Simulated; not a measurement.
# SrO (Fm-3m): Cl_O, q = +1

One charge state (+1) of a substitutional impurity in SrO (Fm-3m), run in a cell of 54 host atoms with 1 O taken out and 1 Cl put in.

Program: an electronic-structure code. Level of theory: plane-wave PAW DFT, r2SCAN; relaxation and single points of a defect supercell at fixed charge in a uniform background. Results are calculated unless marked as measured.

**1. The structure**

The cell holds 54 atoms: 27 Sr, 26 O and 1 Cl. Its edges and angles: a = 10.947 Å, b = 10.947 Å, c = 10.947 Å, α = 60.0°, β = 60.0°, γ = 60.0°. It derives from SrO (space group Fm-3m). Nearest the centre at fractional (0.667, 0.667, 0.333): Cl52 at 0.00 Å, Sr27 at 2.58 Å, Sr33 at 2.58 Å, Sr31 at 2.58 Å, Sr43 at 2.58 Å, Sr45 at 2.58 Å, Sr49 at 2.58 Å, O46 at 3.65 Å. The cell carries charge +1.

The host's dielectric constants go in as inputs: 3.86 for the electrons alone, 21.43 with the ions, computed on the host (DFPT, PBEsol, on the r2SCAN cell), and a cell off the functional's own equilibrium shifts the ionic part.

The cell's shortest repeat is 10.9 Å.

**2. Relaxation, r2SCAN**

Random displacements of about 0.05 Å break the site symmetry at the start, so that the relaxation can reach a distorted minimum if there is one. Forces are taken at one point at (¼, ¼, ¼). The cell holds 1 electron fewer than the neutral one, with a uniform background that keeps it neutral on the whole.

Input file qp1.relax/input.yaml:

```yaml
crystal:
  lattice:
    - [0.0, 7.74040792, 7.74040792]
    - [7.74040792, 0.0, 7.74040792]
    - [7.74040792, 7.74040792, 0.0]
  atoms:
    - { symbol: Sr, position: [0.16666667, 0.16666667, 0.16666667] }
    - { symbol: O, position: [0.0, 0.0, 0.0] }
    - { symbol: Sr, position: [0.16666667, 0.16666667, 0.5] }
    - { symbol: O, position: [0.0, 0.0, 0.33333333] }
    - { symbol: Sr, position: [0.16666667, 0.16666667, 0.83333333] }
    - { symbol: O, position: [0.0, 0.0, 0.66666667] }
    - { symbol: Sr, position: [0.16666667, 0.5, 0.16666667] }
    - { symbol: O, position: [0.0, 0.33333333, 0.0] }
    - { symbol: Sr, position: [0.16666667, 0.5, 0.5] }
    - { symbol: O, position: [0.0, 0.33333333, 0.33333333] }
    - { symbol: Sr, position: [0.16666667, 0.5, 0.83333333] }
    - { symbol: O, position: [0.0, 0.33333333, 0.66666667] }
    - { symbol: Sr, position: [0.16666667, 0.83333333, 0.16666667] }
    - { symbol: O, position: [0.0, 0.66666667, 0.0] }
    - { symbol: Sr, position: [0.16666667, 0.83333333, 0.5] }
    - { symbol: O, position: [0.0, 0.66666667, 0.33333333] }
    - { symbol: Sr, position: [0.16666667, 0.83333333, 0.83333333] }
    - { symbol: O, position: [0.0, 0.66666667, 0.66666667] }
    - { symbol: Sr, position: [0.5, 0.16666667, 0.16666667] }
    - { symbol: O, position: [0.33333333, 0.0, 0.0] }
    - { symbol: Sr, position: [0.5, 0.16666667, 0.5] }
    - { symbol: O, position: [0.33333333, 0.0, 0.33333333] }
    - { symbol: Sr, position: [0.5, 0.16666667, 0.83333333] }
    - { symbol: O, position: [0.33333333, 0.0, 0.66666667] }
    - { symbol: Sr, position: [0.5, 0.5, 0.16666667] }
    - { symbol: O, position: [0.33333333, 0.33333333, 0.0] }
    - { symbol: Sr, position: [0.5, 0.5, 0.5] }
    - { symbol: O, position: [0.33333333, 0.33333333, 0.33333333] }
    - { symbol: Sr, position: [0.5, 0.5, 0.83333333] }
    - { symbol: O, position: [0.33333333, 0.33333333, 0.66666667] }
    - { symbol: Sr, position: [0.5, 0.83333333, 0.16666667] }
    - { symbol: O, position: [0.33333333, 0.66666667, 0.0] }
    - { symbol: Sr, position: [0.5, 0.83333333, 0.5] }
    - { symbol: O, position: [0.33333333, 0.66666667, 0.33333333] }
    - { symbol: Sr, position: [0.5, 0.83333333, 0.83333333] }
    - { symbol: O, position: [0.33333333, 0.66666667, 0.66666667] }
    - { symbol: Sr, position: [0.83333333, 0.16666667, 0.16666667] }
    - { symbol: O, position: [0.66666667, 0.0, 0.0] }
    - { symbol: Sr, position: [0.83333333, 0.16666667, 0.5] }
    - { symbol: O, position: [0.66666667, 0.0, 0.33333333] }
    - { symbol: Sr, position: [0.83333333, 0.16666667, 0.83333333] }
    - { symbol: O, position: [0.66666667, 0.0, 0.66666667] }
    - { symbol: Sr, position: [0.83333333, 0.5, 0.16666667] }
    - { symbol: O, position: [0.66666667, 0.33333333, 0.0] }
    - { symbol: Sr, position: [0.83333333, 0.5, 0.5] }
    - { symbol: O, position: [0.66666667, 0.33333333, 0.33333333] }
    - { symbol: Sr, position: [0.83333333, 0.5, 0.83333333] }
    - { symbol: O, position: [0.66666667, 0.33333333, 0.66666667] }
    - { symbol: Sr, position: [0.83333333, 0.83333333, 0.16666667] }
    - { symbol: O, position: [0.66666667, 0.66666667, 0.0] }
    - { symbol: Sr, position: [0.83333333, 0.83333333, 0.5] }
    - { symbol: Cl, position: [0.66666667, 0.66666667, 0.33333333] }
    - { symbol: Sr, position: [0.83333333, 0.83333333, 0.83333333] }
    - { symbol: O, position: [0.66666667, 0.66666667, 0.66666667] }
  host:
    repeats: [3, 3, 3]
    atoms:
      - { symbol: Sr, position: [0.5, 0.5, 0.5] }
      - { symbol: O, position: [0.0, 0.0, 0.0] }
total_charge: 1
basis:
  ecutwfc: 500
  xc_grid: 2
hamiltonian:
  xc: r2scan
  pseudopotentials: { kind: paw, paw: { folder: soft_1 } }
kpoints:
  mp_grid: { grid: [1, 1, 1], shift: [0.25, 0.25, 0.25] }
scf:
  occupations: { method: fixed }
  max_iter: 60
output:
  forces: true
  charged_corrections:
    epsilon: 3.86
    static_epsilon: 21.43
    defect_position: [0.666667, 0.666667, 0.333333]
relax:
  f_tol: 0.02
  max_steps: 80
  random_displacement: { amplitude: 0.05, seed: 6345 }
checkpoint:
  write: "../qp1.relax.run"
  compress: false
  write_wavefunctions: true
  write_every: 100000
```

Run with:

```sh
$ dft run input.yaml --threads 4 --pin off --max-ram 15073MiB --backend cpu --events-out ev --progress --plain --runs-dir out
```

Numbers of over 12 decimals in the logs are rounded to 6 here.

What it wrote:

```text
[... repeated set-up lines and file paths are left out, and long positions are rounded to six places ...]
Engine: dft, aarch64-unknown-linux-gnu
Pseudopotentials: kind: paw
Pseudopotential: Sr, paw, valence charge 10, recommended cutoff 500 eV (meta_gga), soft_1/Sr.paw
Pseudopotential: O, paw, valence charge 6, recommended cutoff 500 eV (meta_gga), soft_1/O.paw
Pseudopotential: Cl, paw, valence charge 7, recommended cutoff 500 eV (meta_gga), soft_1/Cl.paw
Functional definition: r2SCAN
  parameter k0 = 0.174
  parameter k1 = 0.065
  parameter a1 = 4.9479
  exchange = r2scan_x(k0 = k0, k1 = k1, a1 = a1)
  correlation = r2scan_c
Crystal: 54 atoms, lattice volume = 927.516 Å³
Basis set: ecut = 500 eV, 23505 PW (Γ), exchange–correlation on 160×160×160 points (8 copies of the dense FFT grid, shifted against one another)
Bands: 270, of which v1, the nominal top of the filled ones, is band 216 counted from 1 (215 counted from 0)
Symmetry: 1 space group operations
k-points: 1
Non-local potential: Sr, projectors of the file, l = 0: 3, l = 1: 2, l = 2: 2
Non-local potential: O, projectors of the file, l = 0: 2, l = 1: 2, l = 2: 1
Non-local potential: Cl, projectors of the file, l = 0: 2, l = 1: 2, l = 2: 1
PAW form: soft (Blöchl's): semilocal exchange-correlation on the pseudo side does not see the compensation charge
PAW frozen core: Sr, regenerated for the run's functional (the file was generated under x = pbe(κ = 0.804, μ = 0.219515), c = pbe(β = 0.066725))
PAW frozen core: O, regenerated for the run's functional (the file was generated under x = pbe(κ = 0.804, μ = 0.219515), c = pbe(β = 0.066725))
PAW frozen core: Cl, regenerated for the run's functional (the file was generated under x = pbe(κ = 0.804, μ = 0.219515), c = pbe(β = 0.066725))
PAW one-centre angular grid: Sr, 302 points (default); XC on 160 Gauss nodes
PAW one-centre angular grid: O, 302 points (default); XC on 160 Gauss nodes
PAW one-centre angular grid: Cl, 302 points (default); XC on 160 Gauss nodes
Initial density: superposition of atomic densities (chi_scale 0.1, normalization cell, long waves kept (reshape's long-wave potential 0.04 eV rms))
Initial wavefunctions: pseudopotential atomic-orbital guess
Functional: x = r2scan, c = r2scan; τ floored in thin density (d = 2e-4 eV/Å³)
SCF iter   1: F=—  HF=-111955.297575 eV  |F-HF|=—  |Δ(HF+E_count)|=         —  Δρ=7.00e-2  dr2=3.88e1  dr2_τ=1.90e0  ethr=3.10e-3  ⟨swp⟩=14.0  Hψ=1259  notcnv=0  defer=54
preconditioner: auto → Resta (q_TF=auto, 2.402 Å⁻¹)  ε∞=3.1  [insulator: Δε(μ)=3.134 eV  Ē_g=16.247 eV  n_scr=228 (ndim 8)  ℏωp=23.7 eV  f_vac=0.000  ε∞_Penn≈3.1]
SCF iter   2: F=—  HF=-111953.890858 eV  |F-HF|=—  |Δ(HF+E_count)|=    1.41e0  Δρ=2.86e-2  dr2=1.06e1  dr2_τ=1.09e0  ethr=3.10e-3  ⟨swp⟩=8.0  Hψ=676  notcnv=0  defer=51
SCF iter   3: F=—  HF=-111953.578869 eV  |F-HF|=—  |Δ(HF+E_count)|=   3.12e-1  Δρ=1.60e-2  dr2=2.46e0  dr2_τ=1.81e-1  ethr=2.46e-3  ⟨swp⟩=6.0  Hψ=383  notcnv=0  defer=51
SCF iter   4: F=—  HF=-111954.105455 eV  |F-HF|=—  |Δ(HF+E_count)|=   5.27e-1  Δρ=6.29e-3  dr2=4.56e-1  dr2_τ=2.05e-2  ethr=5.70e-4  ⟨swp⟩=5.0  Hψ=381  notcnv=0  defer=52
SCF iter   5: F=—  HF=-111954.134754 eV  |F-HF|=—  |Δ(HF+E_count)|=   2.93e-2  Δρ=1.85e-3  dr2=3.20e-2  dr2_τ=2.11e-3  ethr=1.06e-4  ⟨swp⟩=7.0  Hψ=390  notcnv=0  defer=52
SCF iter   6: F=—  HF=-111954.133560 eV  |F-HF|=—  |Δ(HF+E_count)|=   1.19e-3  Δρ=4.45e-4  dr2=1.70e-3  dr2_τ=1.80e-4  ethr=7.41e-6  ⟨swp⟩=5.0  Hψ=458  notcnv=0  defer=52
SCF iter   7: F=—  HF=-111954.135881 eV  |F-HF|=—  |Δ(HF+E_count)|=   2.32e-3  Δρ=1.06e-4  dr2=6.53e-5  dr2_τ=1.36e-5  ethr=3.94e-7  ⟨swp⟩=2.0  Hψ=411  notcnv=0  defer=52
SCF iter   8: F=—  HF=-111954.135927 eV  |F-HF|=—  |Δ(HF+E_count)|=   4.66e-5  Δρ=3.97e-5  dr2=1.24e-5  dr2_τ=1.16e-6  ethr=2.31e-9  ⟨swp⟩=6.0  Hψ=1006  notcnv=0
SCF iter   9: F=-111954.135926 eV  HF=-111954.135927 eV  |F-HF|=7.83e-7  |Δ(HF+E_count)|=   8.85e-7  Δρ=1.42e-5  dr2=1.62e-6  dr2_τ=1.75e-7  ethr=2.31e-9  ⟨swp⟩=4.0  Hψ=760  notcnv=0
SCF 1 converged in 9 iterations: F = -111954.135926 eV  dr2 = 1.62e-6
  greatest PAW one-centre occupation: 0.989 electrons in one spin orbital (limit 2), on the Sr atom at site 44 (counted from 0), in its partial waves of l = 0
relax step   1: F+E_penalty+E_count = -111954.13592573 eV  Δ(F+E_penalty+E_count) = +0.000e0 eV  max|allowed force component| = 3.684e0 eV/Å  Δτ_max = 0.0000 Å  (9 SCF iters, dr2 threshold 1.00e-5 eV, accepted)
[... the SCF cycles and remarks between the steps are left out from here to the last step ...]
relax step   2: F+E_penalty+E_count = -111956.16226130 eV  Δ(F+E_penalty+E_count) = -2.026e0 eV  max|allowed force component| = 5.917e-1 eV/Å  Δτ_max = 0.1950 Å  (6 SCF iters, dr2 threshold 1.00e-4 eV, accepted)
relax step   3: F+E_penalty+E_count = -111956.38213090 eV  Δ(F+E_penalty+E_count) = -2.199e-1 eV  max|allowed force component| = 8.598e-2 eV/Å  Δτ_max = 0.0669 Å  (6 SCF iters, dr2 threshold 2.19e-5 eV, accepted)
relax step   4: F+E_penalty+E_count = -111956.38614201 eV  Δ(F+E_penalty+E_count) = -4.011e-3 eV  max|allowed force component| = 2.108e-2 eV/Å  Δτ_max = 0.0061 Å  (6 SCF iters, dr2 threshold 4.62e-7 eV, accepted)
SCF iter   1: F=—  HF=-111956.384085 eV  |F-HF|=—  |Δ(HF+E_count)|=         —  Δρ=2.60e-4  dr2=4.21e-4  dr2_τ=7.65e-3  ethr=1.87e-6  ⟨swp⟩=6.0  Hψ=605  notcnv=0  defer=52
SCF iter   2: F=—  HF=-111956.385040 eV  |F-HF|=—  |Δ(HF+E_count)|=   9.56e-4  Δρ=1.22e-4  dr2=1.24e-4  dr2_τ=9.35e-6  ethr=9.75e-8  ⟨swp⟩=2.0  Hψ=506  notcnv=0  defer=52
SCF iter   3: F=—  HF=-111956.385008 eV  |F-HF|=—  |Δ(HF+E_count)|=   3.27e-5  Δρ=5.60e-5  dr2=2.17e-5  dr2_τ=4.11e-6  ethr=2.86e-8  ⟨swp⟩=2.0  Hψ=385  notcnv=0  defer=51
SCF iter   4: F=—  HF=-111956.386773 eV  |F-HF|=—  |Δ(HF+E_count)|=   1.77e-3  Δρ=2.12e-5  dr2=2.85e-6  dr2_τ=5.38e-7  ethr=5.02e-9  ⟨swp⟩=2.0  Hψ=411  notcnv=0  defer=47
SCF iter   5: F=—  HF=-111956.386774 eV  |F-HF|=—  |Δ(HF+E_count)|=   7.80e-7  Δρ=8.07e-6  dr2=3.65e-7  dr2_τ=4.28e-8  ethr=6.61e-10  ⟨swp⟩=2.0  Hψ=389  notcnv=0  defer=47
SCF iter   6: F=-111956.386774 eV  HF=-111956.386774 eV  |F-HF|=2.34e-9  |Δ(HF+E_count)|=   2.72e-7  Δρ=1.60e-6  dr2=1.64e-8  dr2_τ=1.79e-9  ethr=2.31e-11  ⟨swp⟩=4.0  Hψ=919  notcnv=0
SCF 5 converged in 6 iterations: F = -111956.386774 eV  dr2 = 1.64e-8
relax step   5: F+E_penalty+E_count = -111956.38677398 eV  Δ(F+E_penalty+E_count) = -6.320e-4 eV  max|allowed force component| = 1.706e-3 eV/Å  Δτ_max = 0.0041 Å  (6 SCF iters, accepted)
NSCF: frozen V_eff on 1 k-points
the band table was solved once a step of the walk had ended and its energy, with any forces and stress, was formed, with the checks that follow a solve (1432 applications of the Hamiltonian). They found nothing against the state; [...]
iter 1 solved again at ethr=3.82e-12 eV; its pass at ethr=3.10e-3 eV (dr2=1.65e-8 eV) is discarded
SCF iter   1: F=—  HF=-111956.386774 eV  |F-HF|=—  |Δ(HF+E_count)|=         —  Δρ=1.59e-6  dr2=1.64e-8  dr2_τ=1.78e-9  ethr=3.82e-12  ⟨swp⟩=2.0  Hψ=838  notcnv=0
SCF iter   2: F=-111956.386774 eV  HF=-111956.386774 eV  |F-HF|=2.97e-9  |Δ(HF+E_count)|=   4.34e-9  Δρ=8.01e-7  dr2=4.20e-9  dr2_τ=6.27e-10  ethr=3.79e-12  ⟨swp⟩=4.0  Hψ=718  notcnv=0
SCF 6 converged in 2 iterations: F = -111956.386774 eV  dr2 = 4.20e-9
NSCF: frozen V_eff on 1 k-points
the band table was solved once a step of the walk had ended and its energy, with any forces and stress, was formed, with the checks that follow a solve (967 applications of the Hamiltonian). They found nothing against the state; [...]
SCF converged after 2 iterations
Free energy (F): -111956.386774 eV
Harris-Foulkes:  -111956.386774 eV  (|F-HF|=2.97e-9)
Internal energy: -111956.386774 eV  (E = F + TS)
E sigma→0 (E₀):  -111956.386774 eV
Fermi energy:    7.620949 eV
--- Per-component energies (eV) ---
  E_band       = -1870.025421
  E_kinetic    = 10935.186741
  E_local      = -23772.042843  (includes V_loc(G=0)·N_el)
  E_nonlocal   = 7653.136396
  E_hartree    = 6344.627501
  E_xc         = -6456.641434
  E_vxc        = -7465.626227  (∫ρ·V_xc dr)
  E_paw        = -78163.210292  (= ΣΔE_a)
  E_vpaw       = -2335.814310  (= ΣTr[D̂ρ^β])
  E_aug_tail   = 0.007269  (compensation charges beyond the density's cutoff)
  E_vtau       = 425.872458  (kinetic-family band-sum trace: ∫τ·v_τ [+ j·A + Jᵃ·Aᵃ] dr)
  E_ewald      = -28492.540258
  E_core_change = -4.909853  (= ΣΔE_core)
  E_smearing   = -0.000000  (= −TS)
  E_closure    = 0.000000  (closes the sum)
  E_deformation_potential = 18.712025  (in the stress; not in F)
  Σ components = -111956.386774   (vs F -111956.386774, Δ=0.00e0)
--- Forces (eV/Å), atoms counted from 1 ---
  atom   1  Sr     0.00028598    -0.00019893     0.00017895
  atom   2  O      0.00027598    -0.00005727     0.00021841
  [... 24 atoms left out ...]
  atom  27  Sr     0.00105265    -0.00009720     0.00044904
  [... 3 atoms left out ...]
  atom  31  Sr     0.00062436     0.00082239    -0.00027183
  [... 1 atom left out ...]
  atom  33  Sr    -0.00061469     0.00019069    -0.00007110
  [... 2 atoms left out ...]
  atom  36  O      0.00000270    -0.00033887     0.00011909
  [... 6 atoms left out ...]
  atom  43  Sr     0.00075632    -0.00015319    -0.00030428
  [... 1 atom left out ...]
  atom  45  Sr    -0.00019618    -0.00007240     0.00002726
  [... 2 atoms left out ...]
  atom  48  O     -0.00009306    -0.00047825     0.00014719
  atom  49  Sr     0.00003067    -0.00021054    -0.00173485
  [... 2 atoms left out ...]
  atom  52  Cl    -0.00023804     0.00026962    -0.00033253
  [... 1 atom left out ...]
  atom  54  O     -0.00065363    -0.00020493     0.00018789
  max |Σ_I F_I| component: 2.17e-3 eV/Å
--- Charged-cell corrections in eV (Makov–Payne, q = +1.000 e, ε = 21.430) ---
  F (periodic)     = -111956.386774  (uncorrected; the corrections below are reported, never added to it)
  E_corr1          = +0.099502  (monopole, q²α_M/2εL)
  F Makov-Payne    = -111956.287272  (F + E_corr1; no measured alignment; for a localised charge, not one spread in a band: unchecked)
  no potential alignment in this run, which stands beside a crystal: run the host's input off dft write-host-input, and read the two finished runs by dft place-levels (neither reads a slab, a wire or a sheet, whose cell leaves a vacuum)
--- Band table (eV) ---
  k-point 0: bands = ["-25.7475", "-25.7150", "-25.7073", "-25.7073", [... 262 left out ...] "15.6533", "15.6911", "15.6912", "15.7783"]
--- Relaxed structure (5 steps of the walk, 5 accepted, 0 SCFs on fresh bases) ---
  F+E_penalty+E_count = -111956.38677398 eV   max|allowed force component| = 1.706e-3 eV/Å
  atoms:
    - { symbol: Sr, position: [0.166698, 0.166917, 0.167256] }
    - { symbol: O, position: [0.002072, 0.002292, -0.002236] }
    [... 24 atoms left out ...]
    - { symbol: Sr, position: [0.486423, 0.486625, 0.513408] }
    [... 3 atoms left out ...]
    - { symbol: Sr, position: [0.486432, 0.847178, 0.152851] }
    [... 1 atom left out ...]
    - { symbol: Sr, position: [0.486405, 0.847194, 0.513395] }
    [... 2 atoms left out ...]
    - { symbol: O, position: [0.334243, 0.666906, 0.665587] }
    [... 6 atoms left out ...]
    - { symbol: Sr, position: [0.846976, 0.486651, 0.152860] }
    [... 1 atom left out ...]
    - { symbol: Sr, position: [0.846950, 0.486644, 0.513404] }
    [... 2 atoms left out ...]
    - { symbol: O, position: [0.666682, 0.334460, 0.665594] }
    - { symbol: Sr, position: [0.846954, 0.847179, 0.152866] }
    [... 2 atoms left out ...]
    - { symbol: Cl, position: [0.666673, 0.666911, 0.333144] }
    [... 1 atom left out ...]
    - { symbol: O, position: [0.666659, 0.666914, 0.665566] }
```

Wall time 2 min (4 threads of Arm Neoverse V1, shared host); peak memory 2.2 GiB.

Step by step:

```tsv
step	energy less that of the first step (eV)	largest force component (eV/Å)
1	0.0000	3.6837
2	-2.0263	0.5917
3	-2.2462	0.0860
4	-2.2502	0.0211
5	-2.2508	0.0017
```

The atoms that moved most (Å, from the sites as typed, ahead of the random displacement, the mean shift of all atoms taken out):

```tsv
atom	dx	dy	dz	length
Sr27	0.000	0.000	-0.211	0.211
Sr43	-0.211	0.000	0.000	0.211
Sr33	0.211	0.000	0.000	0.211
Sr31	0.000	-0.211	0.000	0.211
Sr45	0.000	0.211	0.000	0.211
Sr49	0.000	0.000	0.211	0.211
O30	0.000	0.000	-0.032	0.032
O24	0.032	0.000	0.000	0.032
```

The largest force component ends at 0.0017 eV/Å, within the tolerance of 0.02 eV/Å. The energy fell by 2.25 eV, counted from the randomly displaced start.

Neighbours of Cl52 at the end:

```tsv
atom	distance (Å)
Sr33	2.791
Sr31	2.791
Sr27	2.791
Sr45	2.791
Sr43	2.791
Sr49	2.791
O46	3.639
O34	3.639
O54	3.639
O50	3.639
O36	3.639
O16	3.639
O22	3.639
O48	3.639
O40	3.639
O10	3.639
```

(Continued in part 2 of 2.)

[Logs are printed without paths, hosts, clocks, repeated set-up lines and the standing remarks that a program may print on its own settings, such as how far it seeks lower states.]

[Hosts, paths, dates, database ids (printed as entryN), source tags and the programs' standing remarks are cut or masked in the printed files.]

[A defect's name tells the site on which it was built; relaxed atoms can leave that site.]

[For some hosts the program warned that the k-mesh of the response run may be too coarse for force constants and the static dielectric constant; such warnings are not shown here.]
